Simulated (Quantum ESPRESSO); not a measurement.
# Grüneisen parameters and expansion of CaO (Fm-3m), part 3 of 8

Aim: how the vibrations of CaO shift with volume, and the expansion that follows.

What experiment has found for this phase:
- heat capacity C_P per formula unit 42.2 J/mol/K and bulk modulus 113 GPa near room temperature (given in “High-Throughput Prediction of Finite-Temperature Properties using the Quasi-Harmonic Approximation”, 2016, arXiv:1603.06924)

Quantum ESPRESSO 7.5; DFT LDA, scalar-relativistic, plane waves, PseudoDojo norm-conserving pseudopotentials.

So far. Step 2 (A first coarse run): The start is under -7.6 GPa at this level and looks like an insulator or semiconductor on this mesh. Step 3 (Relaxation): After the last step pw.x solved the final cell once more on a basis chosen for it, which moves the energy without moving the atoms.

**4. Self-consistent run**

A tight ground state at this cell gives the energy of this member; its pressure is the stress at this cutoff, which can carry an offset from the finite basis.

scf.in reads:

```
&control
   calculation = 'scf'
   prefix = 'x'
   outdir = './tmp'
   pseudo_dir = './pseudo'
   tprnfor = .true.
   tstress = .true.
/
&system
   ibrav = 0
   nat = 2
   ntyp = 2
   ecutwfc = 84.0
   occupations = 'fixed'
   nbnd = 10
/
&electrons
   conv_thr = 1.0d-12
   mixing_beta = 0.7
   electron_maxstep = 100
/
ATOMIC_SPECIES
 Ca     40.0780  Ca.upf
 O      15.9990  O.upf
CELL_PARAMETERS angstrom
     0.000000000    2.352030633    2.352030633
     2.352030633    0.000000000    2.352030633
     2.352030633    2.352030633    0.000000000
ATOMIC_POSITIONS crystal
 Ca     0.000000000   0.000000000   0.000000000
 O      0.500000000   0.500000000   0.500000000
K_POINTS automatic
 8 8 8 0 0 0
```

The run is started by

```sh
$ OMP_NUM_THREADS=1 mpirun -n 8 pw.x -nk 8 -in scf.in > scf.out
```

Log:

```text
[banner, memory and clock lines left out]
Program PWSCF v.7.5

     Message from routine setup:
     using ibrav=0 with symmetry is DISCOURAGED, use correct ibrav instead

     G-vector sticks info

     bravais-lattice index     =            0
     lattice parameter (alat)  =       6.2857  a.u.
     unit-cell volume          =     175.6125 (a.u.)^3
     number of atoms/cell      =            2
     number of atomic types    =            2
     number of electrons       =        16.00
     number of Kohn-Sham states=           10
     kinetic-energy cutoff     =      84.0000  Ry
     charge density cutoff     =     336.0000  Ry
     scf convergence threshold =      1.0E-12
     mixing beta               =       0.7000
     number of iterations used =            8  plain     mixing
     Exchange-correlation= SLA  PW   NOGX NOGC
                           (   1   4   0   0   0   0   0)

     celldm(1)=   6.285746  celldm(2)=   0.000000  celldm(3)=   0.000000
     celldm(4)=   0.000000  celldm(5)=   0.000000  celldm(6)=   0.000000

     crystal axes: (cart. coord. in units of alat)
               a(1) = (   0.000000   0.707107   0.707107 )
               a(2) = (   0.707107   0.000000   0.707107 )
               a(3) = (   0.707107   0.707107   0.000000 )

     reciprocal axes: (cart. coord. in units 2 pi/alat)
               b(1) = ( -0.707107  0.707107  0.707107 )
               b(2) = (  0.707107 -0.707107  0.707107 )
               b(3) = (  0.707107  0.707107 -0.707107 )

     PseudoPot. # 1 for Ca read from file:
     ./pseudo/Ca.upf
     Pseudo is Norm-conserving + core correction, Zval = 10.0
     Using radial grid of 1724 points,  6 beta functions with:
                l(1) =   0
                l(2) =   0
                l(3) =   1
                l(4) =   1
                l(5) =   2
                l(6) =   2

     PseudoPot. # 2 for O  read from file:
     ./pseudo/O.upf
     Pseudo is Norm-conserving + core correction, Zval =  6.0
     Using radial grid of  926 points,  5 beta functions with:
                l(1) =   0
                l(2) =   0
                l(3) =   1
                l(4) =   1
                l(5) =   2

     atomic species   valence    mass     pseudopotential
     Ca               10.00    40.07800     Ca( 1.00)
     O                 6.00    15.99900     O ( 1.00)

     48 Sym. Ops., with inversion, found

   Cartesian axes

     site n.     atom                  positions (alat units)
         1        Ca     tau(   1) = (   0.0000000   0.0000000   0.0000000  )
         2        O      tau(   2) = (   0.7071068   0.7071068   0.7071068  )

     number of k points=    29
                       cart. coord. in units 2pi/alat
        k(    1) = (   0.0000000   0.0000000   0.0000000), wk =   0.0039062
        k(    2) = (   0.0883883   0.0883883  -0.0883883), wk =   0.0312500
        k(    3) = (   0.1767767   0.1767767  -0.1767767), wk =   0.0312500
        k(    4) = (   0.2651650   0.2651650  -0.2651650), wk =   0.0312500
        k(    5) = (  -0.3535534  -0.3535534   0.3535534), wk =   0.0156250
        k(    6) = (   0.1767767   0.0000000   0.0000000), wk =   0.0234375
        k(    7) = (   0.2651650   0.0883883  -0.0883883), wk =   0.0937500
        k(    8) = (   0.3535534   0.1767767  -0.1767767), wk =   0.0937500
        k(    9) = (  -0.2651650  -0.4419417   0.4419417), wk =   0.0937500
        k(   10) = (  -0.1767767  -0.3535534   0.3535534), wk =   0.0937500
        k(   11) = (  -0.0883883  -0.2651650   0.2651650), wk =   0.0937500
        k(   12) = (   0.0000000  -0.1767767   0.1767767), wk =   0.0468750
        k(   13) = (   0.3535534   0.0000000   0.0000000), wk =   0.0234375
        k(   14) = (   0.4419417   0.0883883  -0.0883883), wk =   0.0937500
        k(   15) = (  -0.1767767  -0.5303301   0.5303301), wk =   0.0937500
        k(   16) = (  -0.0883883  -0.4419417   0.4419417), wk =   0.0937500
[...]
k(   22) = (   0.3535534   0.1767767   0.0000000), wk =   0.0937500
        k(   23) = (  -0.2651650  -0.4419417   0.6187184), wk =   0.1875000
        k(   24) = (  -0.1767767  -0.3535534   0.5303301), wk =   0.0937500
        k(   25) = (  -0.1767767  -0.5303301   0.7071068), wk =   0.0937500
        k(   26) = (  -0.0883883  -0.4419417   0.6187184), wk =   0.1875000
        k(   27) = (   0.0000000  -0.3535534   0.5303301), wk =   0.0937500
        k(   28) = (  -0.7071068   0.1767767  -0.0000000), wk =   0.0468750
        k(   29) = (  -0.7071068   0.3535534   0.0000000), wk =   0.0234375

     Dense  grid:    18197 G-vectors     FFT dimensions: (  40,  40,  40)

     Initial potential from superposition of free atoms

     starting charge      15.9957, renormalised to      16.0000
     Starting wfcs are    9 randomized atomic wfcs +    1 random wfcs

     per-process dynamical memory:    17.5 Mb

     Self-consistent Calculation

     iteration #  1     ecut=    84.00 Ry     beta= 0.70
     Davidson diagonalization with overlap
     ethr =  1.00E-02,  avg # of iterations =  6.3

     total energy              =    -110.38312327 Ry
     estimated scf accuracy    <       0.50685737 Ry

     iteration #  2     ecut=    84.00 Ry     beta= 0.70
     Davidson diagonalization with overlap
     ethr =  3.17E-03,  avg # of iterations =  4.4

     total energy              =    -110.38346309 Ry
     estimated scf accuracy    <       1.48537353 Ry

     iteration #  3     ecut=    84.00 Ry     beta= 0.70
     Davidson diagonalization with overlap
     ethr =  3.17E-03,  avg # of iterations =  3.9

     total energy              =    -110.66401689 Ry
     estimated scf accuracy    <       0.00415796 Ry

     iteration #  4     ecut=    84.00 Ry     beta= 0.70
     Davidson diagonalization with overlap
     ethr =  2.60E-05,  avg # of iterations =  6.4

     total energy              =    -110.66697613 Ry
     estimated scf accuracy    <       0.00171502 Ry

     iteration #  5     ecut=    84.00 Ry     beta= 0.70
     Davidson diagonalization with overlap
     ethr =  1.07E-05,  avg # of iterations =  2.8

     total energy              =    -110.66725408 Ry
     estimated scf accuracy    <       0.00001902 Ry

     iteration #  6     ecut=    84.00 Ry     beta= 0.70
     Davidson diagonalization with overlap
     ethr =  1.19E-07,  avg # of iterations =  6.0

     total energy              =    -110.66728273 Ry
     estimated scf accuracy    <       0.00003767 Ry

     iteration #  7     ecut=    84.00 Ry     beta= 0.70
     Davidson diagonalization with overlap
     ethr =  1.19E-07,  avg # of iterations =  2.0

     total energy              =    -110.66728389 Ry
     estimated scf accuracy    <       0.00000410 Ry

     iteration #  8     ecut=    84.00 Ry     beta= 0.70
     Davidson diagonalization with overlap
     ethr =  2.56E-08,  avg # of iterations =  4.2

     total energy              =    -110.66728541 Ry
     estimated scf accuracy    <       0.00000154 Ry

     iteration #  9     ecut=    84.00 Ry     beta= 0.70
     Davidson diagonalization with overlap
     ethr =  9.64E-09,  avg # of iterations =  2.2

     total energy              =    -110.66728574 Ry
     estimated scf accuracy    <          1.6E-09 Ry

     iteration # 10     ecut=    84.00 Ry     beta= 0.70
     Davidson diagonalization with overlap
     ethr =  9.78E-12,  avg # of iterations =  6.6

     total energy              =    -110.66728576 Ry
     estimated scf accuracy    <       0.00000003 Ry

     iteration # 11     ecut=    84.00 Ry     beta= 0.70
     Davidson diagonalization with overlap
     ethr =  9.78E-12,  avg # of iterations =  3.7

     total energy              =    -110.66728575 Ry
     estimated scf accuracy    <          9.3E-09 Ry

     iteration # 12     ecut=    84.00 Ry     beta= 0.70
     Davidson diagonalization with overlap
     ethr =  9.78E-12,  avg # of iterations =  4.5

     total energy              =    -110.66728576 Ry
     estimated scf accuracy    <          8.1E-10 Ry

     iteration # 13     ecut=    84.00 Ry     beta= 0.70
     Davidson diagonalization with overlap
     ethr =  5.07E-12,  avg # of iterations =  1.1

     total energy              =    -110.66728576 Ry
     estimated scf accuracy    <          3.0E-10 Ry

     iteration # 14     ecut=    84.00 Ry     beta= 0.70
     Davidson diagonalization with overlap
     ethr =  1.85E-12,  avg # of iterations =  3.2

     total energy              =    -110.66728576 Ry
     estimated scf accuracy    <          1.6E-11 Ry

     iteration # 15     ecut=    84.00 Ry     beta= 0.70
     Davidson diagonalization with overlap
     ethr =  1.01E-13,  avg # of iterations =  3.6

     total energy              =    -110.66728576 Ry
     estimated scf accuracy    <          4.0E-11 Ry

     iteration # 16     ecut=    84.00 Ry     beta= 0.70
     Davidson diagonalization with overlap
     ethr =  1.01E-13,  avg # of iterations =  3.9

     total energy              =    -110.66728576 Ry
     estimated scf accuracy    <          1.1E-11 Ry

     iteration # 17     ecut=    84.00 Ry     beta= 0.70
     Davidson diagonalization with overlap
     ethr =  1.00E-13,  avg # of iterations =  2.0

     End of self-consistent calculation

          k = 0.0000 0.0000 0.0000 (  2277 PWs)   bands (ev):

   -28.7727  -9.7060  -9.7060  -9.7060  -7.1538   8.1267   8.1267   8.1267
    13.2593  14.4037

          k = 0.0884 0.0884-0.0884 (  2277 PWs)   bands (ev):

   -28.7516 -10.0050  -9.7158  -9.7158  -6.8481   7.5606   7.8871   7.8871
    13.9487  14.3685

          k = 0.1768 0.1768-0.1768 (  2259 PWs)   bands (ev):

   -28.7003 -10.5627  -9.7392  -9.7392  -6.2716   6.4855   7.3796   7.3796
    14.4582  15.4309

          k = 0.2652 0.2652-0.2652 (  2271 PWs)   bands (ev):

   -28.6483 -11.0056  -9.7624  -9.7624  -5.8048   5.6104   6.9429   6.9429
    14.9815  16.6198

          k =-0.3536-0.3536 0.3536 (  2276 PWs)   bands (ev):

   -28.6265 -11.1692  -9.7719  -9.7719  -5.6293   5.2815   6.7774   6.7774
    15.3893  16.9515

          k = 0.1768 0.0000 0.0000 (  2277 PWs)   bands (ev):

   -28.7447 -10.0137  -9.7496  -9.7496  -6.7964   7.2184   7.9994   7.9994
    13.8183  14.0046

          k = 0.2652 0.0884-0.0884 (  2265 PWs)   bands (ev):

   -28.7038 -10.4015  -9.7901  -9.7714  -6.4221   6.5379   7.5988   7.7142
    13.6155  14.9872

          k = 0.3536 0.1768-0.1768 (  2275 PWs)   bands (ev):

   -28.6522 -10.8222  -9.8135  -9.8087  -6.0245   5.9363   7.0435   7.2605
    14.0630  16.0018

          k =-0.2652-0.4419 0.4419 (  2292 PWs)   bands (ev):

   -28.6203 -11.0517  -9.8576  -9.8065  -5.7934   5.5673   6.8176   6.9152
    14.9636  15.9481

          k =-0.1768-0.3536 0.3536 (  2290 PWs)   bands (ev):

   -28.6275 -11.0097  -9.8854  -9.7731  -5.8129   5.6047   6.8335   6.9848
    15.0587  15.9274

          k =-0.0884-0.2652 0.2652 (  2288 PWs)   bands (ev):

   -28.6692 -10.7181  -9.8674  -9.7327  -6.0855   6.0868   7.0476   7.4158
    14.3895  15.7351

          k = 0.0000-0.1768 0.1768 (  2285 PWs)   bands (ev):

   -28.7206 -10.3048  -9.7978  -9.7088  -6.5119   6.8612   7.4720   7.8332
    14.1718  14.6984

          k = 0.3536 0.0000 0.0000 (  2269 PWs)   bands (ev):

   -28.6776 -10.4098  -9.8546  -9.8546  -6.4622   6.3215   7.8195   7.8195
    12.7266  15.1443

          k = 0.4419 0.0884-0.0884 (  2286 PWs)   bands (ev):

   -28.6368 -10.5964  -9.9214  -9.8951  -6.3812   6.2489   7.4681   7.6125
    12.6800  15.9966

          k =-0.1768-0.5303 0.5303 (  2284 PWs)   bands (ev):

   -28.6053 -10.7516 -10.0428  -9.8887  -6.2136   6.2477   6.9748   7.2574
    13.4638  16.2790

          k =-0.0884-0.4419 0.4419 (  2291 PWs)   bands (ev):

   -28.6018 -10.8046 -10.1291  -9.8390  -6.0484   6.0226   6.9726   6.9893
    14.6974  15.4987

          k = 0.0000-0.3536 0.3536 (  2281 PWs)   bands (ev):

[...]
k = 0.5303-0.0000 0.0000 (  2289 PWs)   bands (ev):

[...]
k =-0.0884-0.6187 0.6187 (  2287 PWs)   bands (ev):

[...]
k = 0.0000-0.5303 0.5303 (  2303 PWs)   bands (ev):

[...]
k =-0.7071 0.0000 0.0000 (  2272 PWs)   bands (ev):

[...]
k = 0.3536 0.1768 0.0000 (  2282 PWs)   bands (ev):

   -28.6629 -10.6101  -9.9138  -9.7860  -6.2285   6.1748   7.2625   7.5857
    13.4779  15.6237

          k =-0.2652-0.4419 0.6187 (  2287 PWs)   bands (ev):

   -28.6216 -10.8040  -9.9984  -9.8345  -6.0609   5.9923   6.9486   7.2342
    14.0438  15.9041

          k =-0.1768-0.3536 0.5303 (  2286 PWs)   bands (ev):

   -28.6044 -10.8820 -10.0178  -9.8680  -5.9976   5.9378   6.9256   6.9682
    15.0266  15.0999

          k =-0.1768-0.5303 0.7071 (  2285 PWs)   bands (ev):

   -28.6061 -10.5974 -10.0288  -9.9679  -6.4281   6.4409   7.2568   7.4761
    12.7667  16.3281

          k =-0.0884-0.4419 0.6187 (  2277 PWs)   bands (ev):

   -28.5889 -10.5617 -10.1924 -10.0016  -6.3343   6.5594   6.9770   7.2082
    13.6488  15.6957

          k = 0.0000-0.3536 0.5303 (  2276 PWs)   bands (ev):

   -28.5954 -10.6550 -10.1948  -9.9253  -6.1807   6.2675   6.9955   7.0935
    14.6723  14.9269

          k =-0.7071 0.1768-0.0000 (  2284 PWs)   bands (ev):

   -28.5829 -10.4234 -10.1560 -10.0762  -6.6370   6.8915   7.2205   7.4596
    12.5058  16.7145

          k =-0.7071 0.3536 0.0000 (  2268 PWs)   bands (ev):

   -28.5821 -10.2912 -10.2519 -10.2519  -6.3733   6.7190   7.0624   7.0624
    14.5231  14.5231

     highest occupied, lowest unoccupied level (ev):     8.1267   11.5811

!    total energy              =    -110.66728576 Ry
     estimated scf accuracy    <          1.8E-13 Ry

     The total energy is the sum of the following terms:
     one-electron contribution =     -22.49281131 Ry
     hartree contribution      =      19.69584527 Ry
     xc contribution           =     -23.01529556 Ry
     ewald contribution        =     -84.85502417 Ry

     convergence has been achieved in  17 iterations

     Forces acting on atoms (cartesian axes, Ry/au):

     atom    1 type  1   force =     0.00000000    0.00000000   -0.00000000
     atom    2 type  2   force =     0.00000000    0.00000000    0.00000000

     Total force =     0.000000     Total SCF correction =     0.000000

     Computing stress (Cartesian axis) and pressure

          total   stress  (Ry/bohr**3)                   (kbar)     P=       -0.23
  -0.00000158   0.00000000   0.00000000           -0.23        0.00        0.00
   0.00000000  -0.00000158  -0.00000000            0.00       -0.23       -0.00
   0.00000000  -0.00000000  -0.00000158            0.00       -0.00       -0.23

     XML data file, charge density, pseudopotentials, collected wavefunctions
```

Elapsed: 4.1 s, on 8 MPI ranks of Arm Neoverse V2, shared host.

On a basis chosen for the relaxed cell the pressure is -0.023 GPa, small enough for phonons.

(Part 3 of 8 ends here.)

[Logs are printed without paths, hosts, clocks, repeated set-up lines and the standing remarks that a program may print on its own settings, such as how far it seeks lower states.]

[Hosts, paths, dates, database ids (printed as entryN), source tags and the programs' standing remarks are cut or masked in the printed files.]

[A step with changed settings may run another functional than the one named; its input shows which.]

[Of the runs on displaced cells, only some may be shown.]
